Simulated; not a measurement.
## Predicting a coupling of MnS (Browneite) in F-43m, not its usual structure from a short series in U

How does one exchange coupling of MnS (Browneite) in F-43m, not its usual structure follow the Hubbard U? One row of the series is withheld as a test of the fit.

Method: PBEsol with U = 4 eV on Mn d; plane-wave spin-polarised DFT, collinear, default PAW files, exchange couplings from one run's states.

### Step 1. The structure

It takes space group F-43m (No. 216, cubic). Conventional cell: a = 5.600 Å, b = 5.600 Å, c = 5.600 Å, α = 90.00°, β = 90.00°, γ = 90.00°. Mn has 4 S at 2.42 Å nearest. S has 4 Mn at 2.42 Å nearest. Farther neighbours and most contacts between anions are not listed.

### Step 2. The reference run

Input file input.yaml:

```yaml
crystal:
  lattice:
    - [0.0, 2.8, 2.8]
    - [5.6, 0.0, 5.6]
    - [5.6, 2.8, 2.8]
  atoms:
    - { symbol: Mn, position: [0.0, 0.0, 0.0], spin: 4.3 }
    - { symbol: Mn, position: [0.0, 0.5, 0.0], spin: -4.3 }
    - { symbol: S, position: [0.25, 0.0, 0.25] }
    - { symbol: S, position: [0.25, 0.5, 0.25] }
magnetization:
  spin_polarized: true
kpoints:
  mp_grid: { grid: [10, 5, 10] }
  band_path:
    path:
      - [0.0, 0.0, 0.0]
      - [0.5, 0.5, 0.5]
      - [0.5, 0.0, 0.5]
      - [0.0, 0.0, 0.0]
      - [0.0, 0.5, 0.5]
      - [0.5, 1.0, 1.0]
      - [0.5, 0.5, 1.0]
    npoints: 11
hamiltonian:
  xc: pbesol
  hubbard:
    sites: [{ species: Mn, l: d, u_eff: 4.0, starting_ns: occupation_matrices }]
    projectors: ortho-atomic
scf:
  occupations: { method: fermi_dirac, width: 0.02 }
  lower_state_search: "off"
output:
  write_bands: true
  eigenstates:
    nscf_kmesh: { grid: [10, 5, 10] }
    top_band: c42
    exchange_couplings: { magnetic: [{ species: Mn }] }
checkpoint:
  read: ground.run
```

Command:

```
$ dft run input.yaml --threads 4 --pin off --max-ram 8192MiB --backend cpu --events-out ev --progress --plain --runs-dir out
```

Numbers of over 12 decimals in the logs are rounded to 6 here.

The log of the run:

```text
[...]
k-point 0 ↑: bands = [... 17 lower, 4.1108, 5.6193, 5.9891, 5.9891, 8.6294, 9.4157, 9.5868, 10.0486, ... 6 higher]
  k-point 1 ↑: bands = [... 17 lower, 4.1831, 5.4233, 5.7828, 5.9677, 9.0025, 9.5776, 9.6725, 10.0425, ... 6 higher]
  k-point 2 ↑: bands = [... 17 lower, 4.3681, 4.8897, 5.6243, 5.9183, 9.5389, 9.7212, 10.0329, 10.0997, ... 6 higher]
  k-point 62 ↓: bands = [... 17 lower, 3.7698, 3.9601, 3.9601, 4.3294, 9.2631, 9.2631, 9.8199, 10.1508, ... 6 higher]
Occupation matrices written to <dir>
[key lines of the parts left out:]
SCF converged after 13 iterations
Magnetization: 0.0000 μB (21.0000 up, 21.0000 down)
Free energy (F): -9507.346418 eV
Fermi energy:    7.329668 eV
```

Wall time 3.7 min (4 threads of Arm Neoverse V2, shared host); peak memory 1.8 GiB; 15 min of CPU time.

The state is antiferromagnetic, the couplings are taken by the formula for constrained moments, and E = −Σ J_ij e_i·e_j over ordered pairs of unit vectors. The series follows the Mn–Mn pairs at 3.96 Å that are the strongest in this run (other pairs at that distance have -5.75 to -5.75 meV and are not followed). The other runs read the same saved state with another U_eff and converge it again.

### Step 3. The series

| U (eV) | J (meV) | mean-field temperature (K) | largest moment (μB) | cheapest rotation on the mesh | gap |
| --- | --- | --- | --- | --- | --- |
| 0 | -17.17 | 542 | 3.95 | negative | open |
| 2.4 | ? | ? | ? | ? | ? |
| 4 | -5.957 | 184 | 4.27 | negative | open |
| 5.6 | -3.892 | 119 | 4.34 | negative | open |

The cheapest rotation is the lowest energy of a small turn of the moments; a negative one marks a state that is not the lowest by its couplings. Wanted: J at U = 2.4 eV.

### Step 4. The fit

As a first guess: antiferromagnetic exchange by virtual hops, direct or through an anion, goes as t²/(U + Δ) in its simplest form, with a hopping t and an offset Δ that U does not change. Then 1/|J| is a straight line in U: 1/|J| = a + b U.

| x = U | y = 1/\|J\| | x − x̄ | y − ȳ | fit |
| --- | --- | --- | --- | --- |
| 0 | 0.05824 | -3.20 | -0.103 | 0.05244 |
| 4 | 0.1679 | 0.800 | 0.00685 | 0.1882 |
| 5.6 | 0.2569 | 2.4 | 0.0959 | 0.2424 |

With x̄ = 3.200 and ȳ = 0.1610, least squares gives b = Σ(x − x̄)(y − ȳ)/Σ(x − x̄)² = 0.03393 and a = ȳ − b x̄ = 0.05244. At x = 2.4 the line gives y = 0.1339, so J = -7.47 meV.

### Step 5. Results

```json
{
  "J predicted by the fit": "-7.47 meV",
  "J of the withheld run": "-9.04 meV",
  "mean-field temperature of the withheld run": "281 K",
  "largest moment of the withheld run": "4.18 μB",
  "its cheapest rotation and gap": "negative, open"
}
```

In words: The fit predicts -7.47 meV, and the withheld run gave -9.04 meV: a miss of 17 %. The line holds the rows used within 12 % of J, so the simple law is only rough over this range. No offset Δ is read from this fit. In 4 of the 4 runs the program gave no Tyablikov temperature (state not lowest). In every row the state is not the lowest by its own couplings, so another order may lie lower. Where the cheapest rotation is negative the state is not the lowest by its own couplings, or nearly so, and the mean-field temperature can be that of another order; the fit is made on J alone.

To bear in mind: Temperatures are mean-field values for classical spins, which lie above the model's own transition. Against total energies, these couplings put the other orders at 21 meV («antiferro q=(0,0,1/2) +−», self-consistent 23) and 91 meV («ferro +», self-consistent 100) a magnetic atom above «antiferro q=(0,1/2,1/2) +−» (free energies at a smearing of 0.02 eV; pairs out to 11.2 Å, the last 1 Å of which moves the sums by up to 0.012 meV; q in fractions of the reciprocal vectors of the smallest cell). The cell is a database entry; whether it is the phase that this substance takes at low temperature was not checked, so the results belong to this structure alone. The program's own search for lower states was off in the run that this rests on.

[Logs and program files are shortened in this print: banners, set-up blocks, solver, clock and traceback lines can be left out without a mark of their own.]

[Logs are printed without paths, hosts, clocks, repeated set-up lines and the standing remarks that a program may print on its own settings, such as how far it seeks lower states.]

[Hosts, paths, dates, database ids (printed as entryN), source tags and the programs' standing remarks are cut or masked in the printed files.]

[Where a cell is said to come from a database of computed structures, the database is the Materials Project.]
